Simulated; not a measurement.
# One crystal, many levels of theory: CdPS3 (C2/m)

What gap does each level of theory give for CdPS3 (C2/m), and in what time?

Calculated with an electronic-structure code; density functionals, hybrids and G0W0, plane waves, PAW.

Report form: the programs' logs are mostly left out.

In doubt: masses and optical values from hybrid runs of this build are listed as unsure (steps 7, 8), which bears on the screening that GW takes from such a start.

## Step 1: The structure

It takes space group C2/m (No. 12, monoclinic). Conventional cell: a = 6.112 Å, b = 10.588 Å, c = 6.714 Å, α = 90.00°, β = 107.34°, γ = 90.00°. Nearest to Cd lie 6 S at 2.67 to 2.68 Å. Nearest to P lie 3 S at 2.03 Å and 1 P at 2.23 Å. S has 1 P at 2.03 Å and 2 Cd at 2.67 to 2.68 Å nearest. Nearest to S lie 1 P at 2.03 Å and 2 Cd at 2.67 Å. Farther neighbours and most contacts between anions are not listed.

As a file:

```cif
data_structure
_symmetry_space_group_name_H-M 'C2/m'
_symmetry_Int_Tables_number 12
_cell_length_a 6.1121
_cell_length_b 10.5882
_cell_length_c 6.7145
_cell_angle_alpha 90.000
_cell_angle_beta 107.338
_cell_angle_gamma 90.000
_cell_volume 414.79
loop_
_atom_site_label
_atom_site_type_symbol
_atom_site_symmetry_multiplicity
_atom_site_Wyckoff_symbol
_atom_site_fract_x
_atom_site_fract_y
_atom_site_fract_z
_atom_site_occupancy
Cd1 Cd 4 g 0.50000 0.16773 0.00000 1
P1 P 4 i 0.05668 0.00000 0.17393 1
S1 S 8 j 0.74443 0.34078 0.26280 1
S2 S 4 i 0.23492 0.00000 0.74086 1
```

The structure was relaxed with LDA. The runs that relaxed it are not among those shown.

The logs state that the PAW files were generated under PBE.

## Step 2: LDA on the 4×4×4 mesh

Levels along a band path and on the mesh show where this functional puts the band edges.

This step: DFT, LDA, plane waves, PAW; PAW set soft_1.

input.yaml reads:

```yaml
crystal:
  lattice:
    - [3.0560551965, -5.2941096503, -0.0068003025]
    - [3.0560551965, 5.2941096503, -0.0068003025]
    - [-1.9866538658, 0.0, 6.4138179339]
  atoms:
    - { symbol: Cd, position: [0.3322660722, 0.6677339278, 0.0] }
    - { symbol: Cd, position: [0.6677339278, 0.3322660722, 0.0] }
    - { symbol: P, position: [0.0566823479, 0.0566823479, 0.1739263278] }
    - { symbol: P, position: [0.9433176521, 0.9433176521, 0.8260736722] }
    - { symbol: S, position: [0.4036490254, 0.085201799, 0.2628025565] }
    - { symbol: S, position: [0.914798201, 0.5963509746, 0.7371974435] }
    - { symbol: S, position: [0.234917457, 0.234917457, 0.7408559568] }
    - { symbol: S, position: [0.765082543, 0.765082543, 0.2591440432] }
    - { symbol: S, position: [0.5963509746, 0.914798201, 0.7371974435] }
    - { symbol: S, position: [0.085201799, 0.4036490254, 0.2628025565] }
kpoints:
  mp_grid: { grid: [4, 4, 4] }
  band_path:
    path:
      - [[0.0, 0.0, 0.0], [-0.5, 0.5, 0.0], [-0.5, 0.5, 0.5], [0.0, 0.0, 0.5], [0.0, 0.0, 0.0]]
      - [[-0.5, 0.0, 0.5], [0.0, 0.0, 0.0], [-0.5, 0.0, 0.0]]
    npoints: 10
hamiltonian:
  xc: lda
  pseudopotentials: { kind: paw, paw: { folder: soft_1 }, xc_functional: pbe }
scf:
  occupations: { method: fermi_dirac, width: 0.02 }
  n_extra_bands: 7
output:
  eigenvalues: true
```

Started as:

```console
$ dft run input.yaml --threads 24 --pin off --max-ram 82944MiB --backend cuda --events-out ev --progress --plain --runs-dir out --devices 1 --max-vram 78GiB
```

Elapsed: 3.2 s, on 1 × NVIDIA GB200 (shared by 2 runs) with 24 threads of Arm Neoverse V2, shared host; peak memory 1 GiB; 2.9 s of CPU time.

This step gave:

| Item | Value |
| --- | --- |
| filled bands | 43 |
| gap | 1.777 eV |
| valence top at | Y |
| conduction bottom at | Γ |
| least direct gap | 2.259 eV |

Over mesh and path the gap is 1.777 eV, from k = (-0.500, 0.500, 0.000) to k = Γ. The least direct gap found is 2.259 eV, at k = Γ.

## Step 3: LDA+SOC on the 4×4×4 mesh

This run has two-component orbitals with spin-orbit coupling.

This step: DFT, LDA with spin-orbit coupling, plane waves, PAW; PAW set soft_1.

input.yaml, the sections that differ from step 2:

```yaml
kpoints:
  mp_grid: { grid: [4, 4, 4] }
  band_path:
    path:
      - [0.0, 0.0, 0.0]
      - [-0.5, 0.5, 0.0]
      - [-0.5, 0.5, 0.5]
      - [0.0, 0.0, 0.5]
      - [-0.5, 0.0, 0.5]
      - [-0.5, 0.0, 0.0]
    npoints: 1
hamiltonian:
  xc: lda
  pseudopotentials: { kind: paw_fr, paw: { folder: soft_1 }, xc_functional: pbe }
scf:
  occupations: { method: fixed }
  n_extra_bands: 14
magnetization:
  noncollinear: true
  spin_orbit: true
# crystal, output: as in step 2
```

Elapsed: 4 s, on 1 × NVIDIA GB200 (shared by 2 runs) with 24 threads; peak memory 1.2 GiB; 11 s of CPU time.

Numbers from this step:

```
gap                  : 1.776 eV
valence top at       : Y
conduction bottom at : Γ
least direct gap     : 2.253 eV
```

Over mesh and listed points the gap is 1.776 eV, from k = (-0.500, 0.500, 0.000) to k = Γ. The least direct gap found is 2.253 eV, at k = Γ. LDA+SOC against LDA: 1.776 − 1.777 = −0.001 eV, with the same mesh, set of files (read in its fully relativistic form for the spin-orbit run) and cutoff, and both edges at the same k points. The spin-orbit run sees mesh and listed points alone, so its gap is an upper bound: the coupling can move an edge off these points, and the change over the zone, its sign included where it is small, is not known.

## Step 4: HSE06 on the 4×4×2 mesh

HSE06 mixes in a quarter of exact exchange at short range.

This step: DFT, HSE06, plane waves, PAW; PAW set soft_1.

input.yaml: that of step 3 with these lines changed.

```diff
@@ -17,3 +17,3 @@
 kpoints:
-  mp_grid: { grid: [4, 4, 4] }
+  mp_grid: { grid: [4, 4, 2] }
   band_path:
@@ -28,10 +28,7 @@
 hamiltonian:
-  xc: lda
-  pseudopotentials: { kind: paw_fr, paw: { folder: soft_1 }, xc_functional: pbe }
+  xc: hse06
+  pseudopotentials: { kind: paw, paw: { folder: soft_1 } }
 scf:
   occupations: { method: fixed }
-  n_extra_bands: 14
-magnetization:
-  noncollinear: true
-  spin_orbit: true
+  n_extra_bands: 7
 output:
```

Wall time 7.9 s (1 × NVIDIA GB200 (shared by 2 runs) with 24 threads); peak memory 1.5 GiB.

Numbers from this step:

```
gap                     : 3.130 eV
valence top at          : Y
conduction bottom at    : Γ
least direct gap        : 3.614 eV
exact-exchange fraction : 0.25
```

Over mesh and listed points the gap is 3.130 eV, from k = (-0.500, 0.500, 0.000) to k = Γ. The least direct gap found is 3.614 eV, at k = Γ. HSE06 against LDA: 3.130 − 1.777 = +1.353 eV. The runs also differ in mesh (4×4×4 and 4×4×2), so how much of this comes from the functional alone is not known.

## Step 5: PBE0 on the 4×4×2 mesh

PBE0 mixes in a quarter of exact exchange at all distances.

This step: DFT, PBE0, plane waves, PAW; PAW set soft_1.

input.yaml: that of step 4 with these lines changed.

```diff
@@ -28,3 +28,3 @@
 hamiltonian:
-  xc: hse06
+  xc: pbe0
   pseudopotentials: { kind: paw, paw: { folder: soft_1 } }
```

Wall time 8.5 s (1 × NVIDIA GB200 (shared by 2 runs) with 24 threads); peak memory 1.4 GiB; 37 s of CPU time.

This step gave:

* gap: 3.825 eV
* valence top at: Y
* conduction bottom at: Γ
* least direct gap: 4.310 eV
* exact-exchange fraction: 0.25

Over mesh and listed points the gap is 3.825 eV, from k = (-0.500, 0.500, 0.000) to k = Γ. The least direct gap found is 4.310 eV, at k = Γ. PBE0 against HSE06: 3.825 − 3.130 = +0.695 eV, with the same mesh, files and cutoff, and both edges at the same k points.

## Step 6: G0W0@LDA, 4×4×2 mesh, 865 empty bands, screening to 150 eV, PAW set soft_1 files

G0W0 replaces the xc potential by a self-energy built once from the orbitals of the start. Levels are corrected in the window of bands that the input names, at points of the mesh.

This step: G0W0 on LDA, plane waves, PAW; PAW set soft_1.

input.yaml: that of step 5 with these lines changed.

```diff
@@ -18,18 +18,12 @@
   mp_grid: { grid: [4, 4, 2] }
-  band_path:
-    path:
-      - [0.0, 0.0, 0.0]
-      - [-0.5, 0.5, 0.0]
-      - [-0.5, 0.5, 0.5]
-      - [0.0, 0.0, 0.5]
-      - [-0.5, 0.0, 0.5]
-      - [-0.5, 0.0, 0.0]
-    npoints: 1
 hamiltonian:
-  xc: pbe0
-  pseudopotentials: { kind: paw, paw: { folder: soft_1 } }
+  xc: lda
+  pseudopotentials: { kind: paw, paw: { folder: soft_1 }, xc_functional: pbe }
 scf:
   occupations: { method: fixed }
-  n_extra_bands: 7
-output:
-  eigenvalues: true
+gw:
+  n_empty_bands: 865
+  ecut_chi: 150.0
+  qp_bands: [v3, c3]
+  qp_kpoints: band_edges
+  screening: { model: contour_deformation }
```

Run time: 22 s. Hardware: 1 × NVIDIA GB200 (shared by 2 runs) with 24 threads; peak memory 3.6 GiB.

This step gave:

| Quantity | Value |
| --- | --- |
| bands summed | 908 |
| RPA ε∞ on this mesh (eigenvalues) | 4.986, 7.268, 7.275 |
| plane waves in the screening matrix | 849 |
| G0W0 gap over the corrected points | 3.010 eV |
| k of the valence top | -0.5, -0.5, 0 |
| k of the conduction bottom | 0, 0, 0 |
| starting gap on the mesh | 1.777 eV |
| Z at the valence top | 0.7555 |
| Z at the conduction bottom | 0.7886 |
| least direct G0W0 gap over the corrected points | 3.475 eV |

Over 13 of 14 irreducible mesh points the G0W0 gap is 3.010 eV, from k = (-0.500, -0.500, 0.000) to k = Γ. The LDA gap of this run on the mesh is 1.777 eV. The two states that bound the G0W0 gap lie that far apart at the start, so the correction of the gap is 3.010 − 1.777 = +1.233 eV.

## Step 7: G0W0@HSE06, 4×4×2 mesh, 402 empty bands, screening to 90 eV, PAW set soft_1 files

This step: G0W0 on HSE06, plane waves, PAW; PAW set soft_1.

input.yaml: that of step 6 with these lines changed.

```diff
@@ -19,4 +19,4 @@
 hamiltonian:
-  xc: lda
-  pseudopotentials: { kind: paw, paw: { folder: soft_1 }, xc_functional: pbe }
+  xc: hse06
+  pseudopotentials: { kind: paw, paw: { folder: soft_1 } }
 scf:
@@ -24,4 +24,4 @@
 gw:
-  n_empty_bands: 865
-  ecut_chi: 150.0
+  n_empty_bands: 402
+  ecut_chi: 90
   qp_bands: [v3, c3]
```

Wall time 33 s (1 × NVIDIA GB200 (shared by 2 runs) with 24 threads); peak memory 2.4 GiB.

This step gave:

```
bands summed                                    : 445
RPA ε∞ on this mesh (eigenvalues)               : 3.955, 5.318, 5.323
plane waves in the screening matrix             : 409
G0W0 gap over the corrected points              : 3.586 eV
k of the valence top                            : -0.5, -0.5, 0
k of the conduction bottom                      : 0, 0, 0
starting gap on the mesh                        : 3.130 eV
Z at the valence top                            : 0.7918
Z at the conduction bottom                      : 0.8193
least direct G0W0 gap over the corrected points : 4.066 eV
```

Over 13 of 14 irreducible mesh points the G0W0 gap is 3.586 eV, from k = (-0.500, -0.500, 0.000) to k = Γ. The HSE06 gap of this run on the mesh is 3.130 eV. The two states that bound the G0W0 gap lie that far apart at the start, so the correction of the gap is 3.586 − 3.130 = +0.456 eV. G0W0@HSE06 against G0W0@LDA with 445 bands (a further run, in the table below): 3.586 − 2.975 = +0.611 eV, with the same mesh, files and cutoffs, and both edges at the same k points.

## Step 8: G0W0@PBE0, 4×4×2 mesh, 402 empty bands, screening to 90 eV, PAW set soft_1 files

This step: G0W0 on PBE0, plane waves, PAW; PAW set soft_1.

input.yaml: that of step 7 with these lines changed.

```diff
@@ -19,3 +19,3 @@
 hamiltonian:
-  xc: hse06
+  xc: pbe0
   pseudopotentials: { kind: paw, paw: { folder: soft_1 } }
```

Run time: 31 s. Hardware: 1 × NVIDIA GB200 (shared by 2 runs) with 24 threads; peak memory 2.3 GiB.

Numbers from this step:

```
bands summed                                    : 445
RPA ε∞ on this mesh (eigenvalues)               : 3.706, 4.884, 4.891
plane waves in the screening matrix             : 409
G0W0 gap over the corrected points              : 3.779 eV
k of the valence top                            : -0.5, -0.5, 0
k of the conduction bottom                      : 0, 0, 0
starting gap on the mesh                        : 3.825 eV
Z at the valence top                            : 0.8047
Z at the conduction bottom                      : 0.8299
least direct G0W0 gap over the corrected points : 4.260 eV
```

Over 13 of 14 irreducible mesh points the G0W0 gap is 3.779 eV, from k = (-0.500, -0.500, 0.000) to k = Γ. The PBE0 gap of this run on the mesh is 3.825 eV. The two states that bound the G0W0 gap lie that far apart at the start, so the correction of the gap is 3.779 − 3.825 = −0.046 eV. G0W0@PBE0 against G0W0@HSE06 with 445 bands: 3.779 − 3.586 = +0.193 eV, with the same mesh, files and cutoffs, and both edges at the same k points. The program's warnings for this run: coarse exchange mesh.

## Step 9: Gap and time by level

Each gap is the least one over the points named; times are wall times on shared hosts, not benchmarks. A G0W0 time includes the run's own self-consistent start. Runs with listed points see these and the mesh alone, so an edge that moves elsewhere is missed. Rows marked * are further runs, not shown as steps, whose inputs differ from the G0W0 step on the same start in the columns given; solver thresholds can differ too. Symmetry makes (-0.500, 0.500, 0.000) and (-0.500, -0.500, 0.000) one point.

```tsv
level	mesh	files, cutoff	bands summed, screening	points	gap (eV)	valence top	conduction bottom	least direct gap (eV)	time
LDA	4×4×4	soft_1 PAW, 420 eV	-	mesh and path	1.777	(-0.500, 0.500, 0.000)	Γ	2.259	3.2 s
LDA+SOC	4×4×4	soft_1 PAW, 420 eV	-	mesh and listed points	1.776	(-0.500, 0.500, 0.000)	Γ	2.253	4 s
HSE06	4×4×2	soft_1 PAW, 420 eV	-	mesh and listed points	3.130	(-0.500, 0.500, 0.000)	Γ	3.614	7.9 s
PBE0	4×4×2	soft_1 PAW, 420 eV	-	mesh and listed points	3.825	(-0.500, 0.500, 0.000)	Γ	4.310	8.5 s
G0W0@LDA*	4×4×2	soft_1 PAW, 420 eV	185, 45 eV	13 of 14 irreducible mesh points	2.983	(-0.500, -0.500, 0.000)	Γ	3.466	5.4 s
G0W0@LDA*	4×4×2	soft_1 PAW, 420 eV	445, 90 eV	13 of 14 irreducible mesh points	2.975	(-0.500, -0.500, 0.000)	Γ	3.446	7.7 s
G0W0@LDA	4×4×2	soft_1 PAW, 420 eV	908, 150 eV	13 of 14 irreducible mesh points	3.010	(-0.500, -0.500, 0.000)	Γ	3.475	22 s
G0W0@LDA*	2×2×2	soft_1 PAW, 420 eV	445, 90 eV	all 6 irreducible mesh points	2.957	(-0.500, -0.500, 0.000)	Γ	3.428	3.4 s
G0W0@HSE06	4×4×2	soft_1 PAW, 420 eV	445, 90 eV	13 of 14 irreducible mesh points	3.586	(-0.500, -0.500, 0.000)	Γ	4.066	33 s
G0W0@PBE0	4×4×2	soft_1 PAW, 420 eV	445, 90 eV	13 of 14 irreducible mesh points	3.779	(-0.500, -0.500, 0.000)	Γ	4.260	31 s
```

## Step 10: Outcome

```
LDA, over mesh and path                                            : 1.777 eV
LDA+SOC, over mesh and listed points                               : 1.776 eV
HSE06, over mesh and listed points                                 : 3.130 eV
PBE0, over mesh and listed points                                  : 3.825 eV
G0W0@LDA (908 bands, 4×4×2), over 13 of 14 irreducible mesh points : 3.010 eV
G0W0@HSE06, over 13 of 14 irreducible mesh points                  : 3.586 eV
G0W0@PBE0, over 13 of 14 irreducible mesh points                   : 3.779 eV
known limits                                                       : finite bands, screening cutoff and k mesh; no spin-orbit coupling in G0W0; d shells not analysed
```

The rows run from 1.776 eV (LDA+SOC) to 3.825 eV (PBE0). They differ in mesh, bands and screening cutoff of G0W0 and the points over which the gap was sought as well as in level, so only pairs that share these are like for like. LDA+SOC against LDA: 1.776 − 1.777 = −0.001 eV, with the same mesh, set of files (read in its fully relativistic form for the spin-orbit run) and cutoff, and both edges at the same k points. The spin-orbit run sees mesh and listed points alone, so its gap is an upper bound: the coupling can move an edge off these points, and the change over the zone, its sign included where it is small, is not known. PBE0 against HSE06: 3.825 − 3.130 = +0.695 eV, with the same mesh, files and cutoff, and both edges at the same k points. G0W0@HSE06 against G0W0@LDA with 445 bands: 3.586 − 2.975 = +0.611 eV, with the same mesh, files and cutoffs, and both edges at the same k points. G0W0@PBE0 against G0W0@HSE06 with 445 bands: 3.779 − 3.586 = +0.193 eV, with the same mesh, files and cutoffs, and both edges at the same k points. G0W0@LDA (908 bands, 4×4×2) moves the gap of its own start on the mesh by 3.010 − 1.777 = +1.233 eV, between the same two levels. Both edges that LDA shows over mesh and path lie at k points where levels were corrected. Levels at other points were not corrected, so a lower G0W0 gap elsewhere in the zone is not ruled out. G0W0@HSE06 moves the gap of its own start on the mesh by 3.586 − 3.130 = +0.456 eV, between the same two levels. Both edges that HSE06 shows over mesh and listed points lie at k points where levels were corrected. Levels at other points were not corrected, so a lower G0W0 gap elsewhere in the zone is not ruled out. G0W0@PBE0 moves the gap of its own start on the mesh by 3.779 − 3.825 = −0.046 eV, between the same two levels. Both edges that PBE0 shows over mesh and listed points lie at k points where levels were corrected. Levels at other points were not corrected, so a lower G0W0 gap elsewhere in the zone is not ruled out. What spin-orbit coupling does to the G0W0 levels was not computed, so no sum with the G0W0 gap is formed. For G0W0@LDA: from 185 bands and 45 eV to 908 bands and 150 eV the gap moves by 3.010 − 2.983 = +0.027 eV (rung by rung 2.983, 2.975, 3.010 eV); bands and screening cutoff rise together, so their parts are not told apart. The gap turns back along the series (2.983, 2.975, 3.010 eV), so no line is drawn and the limit is not known. The other G0W0 rows are shown at one basis each (445 bands), so their distance from the limit is not known here. With the 2×2×2 mesh in place of the 4×4×2 mesh and all else as in the G0W0@LDA row with 445 bands, the gap differs by 2.957 − 2.975 = −0.018 eV, and that of the start by 1.763 − 1.777 = −0.014 eV. For G0W0@PBE0: the program's warnings for this run: coarse exchange mesh. The G0W0 runs are scalar-relativistic. One-shot GW is known to converge slowly in bands for compounds with shallow d shells. The cell holds Cd; the filling of the d shell and its place against the gap were not analysed here. G0W0@LDA runs of this series with other atomic data on the same mesh, not shown as steps, give 2.962 eV (hard PAW, 600 eV, 445 bands, screening to 90 eV; the table's row with the same empty bands and screening cutoff has 2.975 eV); where bands and cutoffs differ too, the part of the files is not isolated.

[Paths, hosts, dates, memory and timing lines, banners, echoed tables and standing remarks are left out of the program output.]

[Logs are printed without paths, hosts, clocks, repeated set-up lines and the standing remarks that a program may print on its own settings, such as how far it seeks lower states.]

[Runs of the session that timed out or met a known fault of the program may be left out.]

[Cells called generated may have been cut or substituted from an entry of the Crystallography Open Database or the Materials Project.]

[Hosts, paths, dates, database ids (printed as entryN), source tags and the programs' standing remarks are cut or masked in the printed files.]

[Where an RPA ε∞ is given, it is that of the G0W0 mesh and is not shown converged in it. Names of k-points follow the symmetry that the program found, which can be lower than the space group named. Band edges on a path are those of the sampled points; other points can move an edge, and change direct to indirect where valleys lie close.]

[Hybrid gaps are those of their k-mesh and are not shown converged in it.]
